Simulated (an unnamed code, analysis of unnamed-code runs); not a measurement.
# Zn_i (4-fold void) (−1) in a 56-atom cell of Li2ZnCl4 (Fd-3m), part 2 of 2

Aim: the structure, spin and electronic states of Zn_i (4-fold void) in Li2ZnCl4 (Fd-3m) with charge −1. The model is a cell of 56 host atoms with 1 Zn put in.

unnamed code; plane-wave PAW DFT, PBEsol; relaxation and single points of a defect supercell at fixed charge in a uniform background.

So far: The starting structure; Relaxing the atoms, PBEsol.

**3. Levels and charges at this geometry**

Level of this step: plane-wave PAW DFT, PBEsol; single point of a charged defect supercell on the structure relaxed with PBEsol; PAW set soft_1 (unnamed code).

This run also reports how far each state near the gap is spread, and the spin density at the nuclei.

Input file qm1_M1.point/input.yaml:

```yaml
crystal:
  checkpoint: "../qm1_M1.relax_smeared.run"
  host: checkpoint
total_charge: -1
basis:
  ecutwfc: 420
  xc_grid: 2
hamiltonian:
  xc: pbesol
  pseudopotentials: { kind: paw, paw: { folder: soft_1 }, xc_functional: pbe }
kpoints:
  mp_grid: { grid: [1, 1, 1] }
magnetization:
  spin_polarized: true
  initial_magnetization: 1
  spin_locking: { lock_magnetization: hard }
scf:
  occupations: { method: fermi_dirac, width: 0.01 }
  max_iter: 60
output:
  forces: true
  eigenvalues: true
  charged_corrections:
    epsilon: 3.24
    static_epsilon: 8.04
    defect_position: [0.125, 0.408707, 0.341293]
  eigenstates: { localisation: true }
  populations: true
  efg: {}
  band_densities: [{ bands: [v1, v1] }, { bands: [c1, c1] }]
  write_density: true
  write_potential: true
  volumetric_format: npy
  elf: true
checkpoint:
  read: "../qm1_M1.relax_smeared.run"
  write: "../qm1_M1.point.run"
  compress: false
  write_wavefunctions: false
  write_every: 100000
```

Started as:

```console
$ dft run input.yaml --threads 4 --pin off --max-ram 7536MiB --backend cpu --events-out ev --progress --plain --runs-dir out
```

Numbers of over 12 decimals in the logs are rounded to 6 here.

The program printed:

```text
[...]
crystal.checkpoint: the structure is that of <dir>, a `relax` run, at its step 9: its result, under pbesol at a charge of -1 e; 57 atoms read, 0 with a starting moment; crystal.structure_sha256 for this input is
[...]
Crystal: 57 atoms, lattice volume = 1071.315 Å³
Basis set: ecut = 420 eV, 20863 PW (Γ), exchange–correlation on 144×144×144 points (8 copies of the dense FFT grid, shifted against one another)
Bands: 248, of which v1, the nominal top of the filled ones, is band 191 counted from 1 (190 counted from 0)
Symmetry: 1 space group operations
[...]
k-points: 1
[...]
Stability of the state it starts from, as read at its close in the collinear treatment: not read negative (Ritz values of 1 − χ₀K, real part plus size of imaginary part, from 1.1 to 1.5, by its mixing steps under no symmetry); [...]
Starting moments: Σ|m| = 1 μB on 57 of 57 sites; this step starts from the density that it was given
[...]
SCF iter   1: F=—  HF=-66798.622845 eV  |F-HF|=—  |Δ(HF+E_count)|=         —  Δρ=1.07e-6 (↑1.02e-6 ↓1.07e-6)  dr2=3.11e-8  dr2_m=6.89e-11  M=1.000 μB ∫|m|=1.079 μB  β_m=0.30  ethr=2.58e-11  ⟨swp⟩=4.5  Hψ=1212  notcnv=0
[...]
SCF iter   2: F=-66798.622845 eV  HF=-66798.622845 eV  |F-HF|=3.20e-10  |Δ(HF+E_count)|=   9.11e-9  Δρ=3.87e-7 (↑3.54e-7 ↓3.87e-7)  dr2=6.60e-9  dr2_m=3.87e-11  M=1.000 μB ∫|m|=1.079 μB  ethr=8.16e-12  ⟨swp⟩=8.0  Hψ=2721  notcnv=0
SCF 1 converged in 2 iterations: F = -66798.622845 eV  dr2 = 6.60e-9
[...]
SCF converged after 2 iterations
[...]
Magnetization: 1.0000 μB (191.0000 up, 190.0000 down)
Absolute magnetization: 1.0900 μB (∫|ρ↑−ρ↓|, with the PAW one-centre terms)
[...]
Per-site moments (μB) at R_I (Å): [(0.00107752, 0.986967), (0.00136641, 1.028848), (0.000849784, 0.988545), [... 54 left out ...]
Free energy (F): -66798.622845 eV
[...]
Internal energy: -66798.622845 eV  (E = F + TS)
E sigma→0 (E₀):  -66798.622845 eV
Fermi energy:    5.689199 (↑ 6.234913, ↓ 5.254391) eV
[...]
--- Forces (eV/Å), atoms counted from 1 ---
  atom   1  Li    -0.00003191     0.00088849     0.00070724
  atom   2  Li     0.00237389     0.00071059    -0.00161772
  [... 7 atoms left out ...]
  atom  10  Li    -0.00085887     0.00061709     0.00087305
  [... 7 atoms left out ...]
  atom  18  Zn     0.00139113     0.00166158    -0.00103703
  [... 2 atoms left out ...]
  atom  21  Zn    -0.00047859     0.00240365    -0.00015842
  [... 9 atoms left out ...]
  atom  31  Cl     0.00032367    -0.00205775    -0.00015943
  [... 1 atom left out ...]
  atom  33  Cl    -0.00475109    -0.00257277    -0.00200949
  [... 7 atoms left out ...]
  atom  41  Cl    -0.00028093    -0.00074067    -0.00218918
  [... 4 atoms left out ...]
  atom  46  Cl     0.00046482    -0.00351426    -0.00163941
  [... 2 atoms left out ...]
  atom  49  Cl     0.00237647    -0.00229102     0.00366845
  [... 3 atoms left out ...]
  atom  53  Cl     0.00174320     0.00343981    -0.00186397
  [... 3 atoms left out ...]
  atom  57  Zn     0.00150652     0.00200589    -0.00083931
  max |Σ_I F_I| component: 1.38e-5 eV/Å
--- PAW observables at the nuclei: V_zz in 10²¹ V/m², potentials from the cell's mean, atoms counted from 1 ---
  [... 18 lines on atoms farther from the defect left out ...]
  atom  10  Li V_zz =    +0.064563   η = 0.6481   by run symmetry: allowed
            electrostatic potential = -166.159813 V   contact ρ = 92.910088 e/Å³   contact ρ_s (e/Å³): all electrons -0.001193, valence -0.001147
  [... 14 lines on atoms farther from the defect left out ...]
  atom  18  Zn V_zz =    +6.257912   η = 0.8598   by run symmetry: allowed
[...]
atom  21  Zn V_zz =    +6.268817   η = 0.8692   by run symmetry: allowed
[...]
atom  31  Cl V_zz =    +5.445514   η = 0.1612   by run symmetry: allowed
[...]
atom  33  Cl V_zz =    +5.377629   η = 0.1532   by run symmetry: allowed
[...]
atom  41  Cl V_zz =    +7.819074   η = 0.1054   by run symmetry: allowed
[...]
atom  46  Cl V_zz =    +5.665355   η = 0.0601   by run symmetry: allowed
[...]
atom  49  Cl V_zz =    +5.675159   η = 0.0790   by run symmetry: allowed
[...]
atom  53  Cl V_zz =    +7.756932   η = 0.1085   by run symmetry: allowed
[...]
atom  57  Zn V_zz =    +5.907146   η = 0.6628   by run symmetry: allowed
[...]
--- Charged-cell corrections in eV (Makov–Payne, q = -1.000 e, ε = 3.240 of the electrons, 8.040 with the ions) ---
[...]
E_corr1          = +0.616182  (monopole, q²α_M/2εL)
  F Makov-Payne    = n/a  (the rows are of the electrons' constant alone; dft place-levels tells what screens the charge)
[...]
--- Band table (eV) ---
[...]
--- Löwdin populations: 57 sites ---
  site symbol       q [e]    m [muB]
     0     Li      2.3600    -0.0002
     1     Li      2.3523     0.0002
  [... 7 atoms left out ...]
     9     Li      2.3582     0.0000
  [... 7 atoms left out ...]
    17     Zn     11.0166     0.2606
  [... 2 atoms left out ...]
    20     Zn     11.0201     0.2577
  [... 9 atoms left out ...]
    30     Cl      7.6256     0.0362
  [... 1 atom left out ...]
    32     Cl      7.6264     0.0351
  [... 7 atoms left out ...]
    40     Cl      7.6173     0.0329
  [... 4 atoms left out ...]
    45     Cl      7.6314     0.0187
  [... 2 atoms left out ...]
    48     Cl      7.6318     0.0177
  [... 3 atoms left out ...]
    52     Cl      7.6179     0.0322
  [... 3 atoms left out ...]
    56     Zn     11.2615    -0.0069
  spilling = 0.007448 (of n_electrons = 381.000000)
--- Band densities, each state counted as filled ---
  window                                       electrons  max residual (eV)  cut levels
  bands: [v1, v1]                    1.000000 + 1.000000             4.9e-5           0
  bands: [c1, c1]                    1.000000 + 1.000000             2.8e-5           0
```

Elapsed: 18 s, on 4 threads of Arm Neoverse V1, shared host; peak memory 1.6 GiB.

From eigenstates.tsv, first k-point; energies on the run's zero. The participation number counts the atoms that a state is spread over, of 57; bands count from 0.

```
spin  band  energy (eV)  occupation  participation  largest share on  share
down   184        2.166        1.00           21.0              Cl53   0.12
down   185        2.196        1.00           20.3              Cl49   0.08
down   186        2.304        1.00           37.7              Cl52   0.04
down   187        2.388        1.00           33.2              Cl47   0.06
down   188        2.407        1.00           33.6              Cl28   0.05
down   189        4.688        1.00            8.1              Zn57   0.28
down   190        5.821        0.00           10.9              Zn18   0.19
down   191        6.948        0.00           35.4              Zn57   0.06
down   192        7.489        0.00           33.3              Zn22   0.06
down   193        8.043        0.00           15.1              Zn18   0.15
down   194        8.380        0.00           16.8              Zn19   0.16
  up   185        2.188        1.00           20.4              Cl49   0.08
  up   186        2.295        1.00           37.7              Cl52   0.04
  up   187        2.377        1.00           33.6              Cl47   0.06
  up   188        2.397        1.00           34.1              Cl28   0.05
  up   189        4.519        1.00            8.5              Zn57   0.27
  up   190        5.557        1.00           10.3              Zn18   0.19
  up   191        6.912        0.00           35.0              Zn57   0.07
  up   192        7.421        0.00           32.8              Zn22   0.06
  up   193        7.955        0.00           15.6              Zn18   0.14
  up   194        8.360        0.00           17.9              Zn19   0.15
  up   195        8.389        0.00           17.3              Zn23   0.16
```

Under PBEsol at the zone centre alone, the highest filled state is spin up, spread over 10 of 57 atoms, and the lowest empty one, 0.26 eV above it, is spin down, spread over 11 of 57 atoms.

Valence electrons by atom (Löwdin), nearest atoms first, with the excess over far atoms of the same element, which can also hold differences between inequivalent host sites (the log counts sites from 0):

```
atom  distance from the centre (Å)  electrons  excess
Zn57                          0.23     11.262   0.635
Zn21                          2.27     11.020   0.394
Zn18                          2.28     11.017   0.390
Cl46                          2.56      7.631   0.031
Cl49                          2.56      7.632   0.031
Cl31                          2.92      7.626   0.025
Cl33                          2.92      7.626   0.026
Cl53                          3.22      7.618   0.018
```

The largest moments in the atoms' spheres: Zn18 0.09, Zn21 0.09, Zn57 0.04, Cl31 0.03, Cl33 0.03, Cl41 0.03 μB.

Isotropic hyperfine couplings from the contact spin densities (Fermi contact term with core polarisation, no dipolar part), the largest:

```
atom  isotope  distance from the centre (Å)  contact spin density (e/Å³)  A (MHz)
Zn18     67Zn                          2.28                         15.2    630.1
Zn21     67Zn                          2.27                         15.0    621.5
Cl31     35Cl                          2.92                        0.856     55.6
Cl33     35Cl                          2.92                        0.827     53.8
Zn57     67Zn                          0.23                        -1.12    -46.5
Zn19     67Zn                          5.97                         1.05     43.5
Zn23     67Zn                          5.97                         1.02     42.4
Cl41     35Cl                          3.22                        0.626     40.7
Zn20     67Zn                          5.33                        0.977     40.6
Zn17     67Zn                          5.62                        0.959     39.8
```

Spin density in the bc plane at fractional x = 0.125, through the centre, with atoms of Li and Cl and Zn within 0.45 Å of it.

Ten even steps from '0' (-0.30 × 1e-2 e/Å³) to '9' (3.53 × 1e-2 e/Å³), each cell a mean:
```
00000000000001100000000000000
00000000000000000000000000000
00000000000000000000000000000
00010000001000000000000000000
00000001111000000000000000000
00000011111000000000000000000
00000011221000000000000000000
00000011111221000000000000000
00000000014631000000000000100
00000000135410111100000000000
01000000011112322110000000000
11100000000124543110000000001
11101100000246652100000000011
11114200000125641012100000011
00246201100012321145200000001
01353112320396210365100000000
00111124542493100231001000000
00001245664220000100011000000
00001234432110000000000000000
00001122210111000000000000000
00000111002442000000000000000
00000000014641000000000010000
00000000012210000000000000000
00000000000000100000000000000
```
Columns run along b (10.2 Å), rows up along c (10.2 Å). Atoms in or near the plane, at fractional coordinates: Li at (0.12, 0.63), Li at (0.65, 0.10), Li at (0.38, 0.87), Li at (0.88, 0.37), Cl at (0.35, 0.65), Cl at (0.88, 0.12), Cl at (0.13, 0.88), Cl at (0.66, 0.34), Cl at (0.41, 0.09), Cl at (0.87, 0.62), Cl at (0.10, 0.40), Cl at (0.63, 0.87), Zn at (0.42, 0.33).

Electrostatic potential energy in the bc plane at fractional x = 0.125, through the centre, with atoms of Li and Cl and Zn within 0.45 Å of it. With pseudopotentials it is smooth inside the atoms' cores, unlike the true potential.

Ten even steps from '0' (-37 eV) to '9' (9 eV), each cell a mean:
```
99877899998889999888999999999
98411489986578997323799999999
96100169862148983000489999999
97200279863258984000489999999
99644799987789997434799999999
99988999998899999988999999999
99888999853589999999999987899
98645898400048999999999731269
97302688400048999999998400028
98534799731379999999999500038
99888999988899999999999853479
99989999999999999999999998999
97446999999999999999999998899
83001699999888999987899875689
72000699997312688621378840268
85213899983000278400158842378
99878999983000288511279987789
99999999997312689876799999999
99999999999888999999999987899
99999999998778999877899831258
99999999995213898632688500017
99999999983001698511588610027
99999999995113799755799863478
99999999998768999988999999999
```
Columns run along b (10.2 Å; values clipped at the 3rd and 97th percentile), rows up along c (10.2 Å). Atoms in or near the plane, at fractional coordinates: Li at (0.12, 0.63), Li at (0.65, 0.10), Li at (0.38, 0.87), Li at (0.88, 0.37), Cl at (0.35, 0.65), Cl at (0.88, 0.12), Cl at (0.13, 0.88), Cl at (0.66, 0.34), Cl at (0.41, 0.09), Cl at (0.87, 0.62), Cl at (0.10, 0.40), Cl at (0.63, 0.87), Zn at (0.42, 0.33).

Valence density in the bc plane at fractional x = 0.125, through the centre, with atoms of Li and Cl and Zn within 0.45 Å of it. It is the smooth field of the valence electrons, not physical close to the nuclei.

Ten steps, logarithmic in the rise over the least value, from '_' (0 e/Å³) to '@' (22 e/Å³), each cell a mean:
```
....::::::::..________......____..::::::..________________
..::--====--::..____::--..____..--======--..______________
..--==----==--..__..**##==____::====--==--::______________
..--========--..__..++**--____::========--::______________
__..--------..______....______..::--==--::..______________
____........____....::....______....::......______________
______________..::--==--::..________________....::::::..__
____::==--__..::--======--::________________..--======--::
..__++##**....::====--==--::________________::--==--====::
..__--++==____..--======--..________________..--========::
______..________..::::::....________________..::--==--::..
__........____________......__________________....::....__
..----==--::____________......________..__________________
::========--..______....::..........::::::..____..--::__..
--====--==--..____..::==++==::..::--======::..__==##**::..
::--======::..__....--##@@%%--::::========--..__--**++....
....::::::..........--##@@%%--..::--======--..____....____
________________....::--====::....::----::....____..______
__________________......::....____........____..::::::::..
__________________..::----::..______....____..::======--::
..________________::--======::..__::++++::__..--==--====::
..______________..::========--..__--****--__..--========::
..________________::--======::..__..----..__..::--------::
__________________..::----::..______..__________..........
```
Columns run along b (10.2 Å), rows up along c (10.2 Å). Atoms in or near the plane, at fractional coordinates: Li at (0.12, 0.63), Li at (0.65, 0.10), Li at (0.38, 0.87), Li at (0.88, 0.37), Cl at (0.35, 0.65), Cl at (0.88, 0.12), Cl at (0.13, 0.88), Cl at (0.66, 0.34), Cl at (0.41, 0.09), Cl at (0.87, 0.62), Cl at (0.10, 0.40), Cl at (0.63, 0.87), Zn at (0.42, 0.33).

**4. Outcome**

```json
{"charge": "−1", "total moment": "1.00 μB, locked in the input", "energy gained in the first finished relaxation of this state as set up": "2.48 eV, from the start as set up", "largest displacement from the places given at the start": "0.54 Å", "neighbours of Zn57": "Zn 2.36, Zn 2.37, Cl 2.40, Cl 2.41, Cl 2.97, Cl 2.98 Å", "highest filled state at the first k-point": "spin up, spread over 10 of 57 atoms", "lowest empty state at the first k-point": "0.26 eV above it, spin down, spread over 11 of 57 atoms", "largest contact hyperfine coupling": "630 MHz (67Zn, Zn18)"}
```

At charge −1 the cell relaxes by 2.48 eV from its start (a figure that depends in part on that start) in its first finished relaxation; after the last one (PBEsol) atoms stand up to 0.54 Å from the places given at the start; at the first k-point the highest filled state is spread over 10 of 57 atoms and the lowest empty one lies 0.26 eV above it. The energy fell by 2.479 eV from the randomly displaced start; against the sites as typed, Cl49 ends farthest off, by 0.54 Å, once the mean shift is taken out. What this leaves open: sampling at the zone centre alone can move energies of charged and open-shell states by tenths of an eV or more in cells of this size; PBEsol makes the gap too small and tends to spread out bound carriers.

[Logs are printed without paths, hosts, clocks, repeated set-up lines and the standing remarks that a program may print on its own settings, such as how far it seeks lower states.]

[Hosts, paths, dates, database ids (printed as entryN), source tags and the programs' standing remarks are cut or masked in the printed files.]

[A defect's name tells the site on which it was built; relaxed atoms can leave that site.]

[For some hosts the program warned that the k-mesh of the response run may be too coarse for force constants and the static dielectric constant; such warnings are not shown here.]
